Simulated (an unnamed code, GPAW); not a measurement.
SiC (F-43m):

```
Si C
1.0
     0.00000    2.17900    2.17900
     2.17900    0.00000    2.17900
     2.17900    2.17900    0.00000
Si C
1 1
Direct
  0.00000 0.00000 0.00000
  0.75000 0.75000 0.75000
```

Task: How large are the leading components of χ(2) far below the gap, by density functional theory with PBE, without spin-orbit coupling?

Result: By program:

```json
{"component": "xyz", "GPAW, PBE, without local fields, mesh 12×12×12 (pm/V)": "26.3", "unnamed code, PBE, with local fields (pm/V)": "23.5"}
```

Sizes are given without sign. The space group F-43m has no centre of inversion. The columns differ in physics, since local fields as a rule lower χ(2), and sums over mesh points converge slowly, so differences of tens of per cent are common.

Wall times in the study that this comes from, which may hold more runs than are used here (PBE, SiC, 2 atoms), on shared hosts:

| program | run | k-mesh | cutoff | hardware | wall time |
| --- | --- | --- | --- | --- | --- |
| unnamed code | SCF and bands | 9×9×9 | 420 eV | 4 threads of Intel Xeon Platinum 8488C (Sapphire Rapids) | 0.45 s |
| unnamed code | dielectric response | 9×9×9 | 420 eV | 4 threads of Intel Xeon Platinum 8488C (Sapphire Rapids) | 21 s |

Each time is that of one step. Some steps read the files of earlier runs, which need not all be listed here.

[Logs are printed without paths, hosts, clocks, repeated set-up lines and the standing remarks that a program may print on its own settings, such as how far it seeks lower states.]
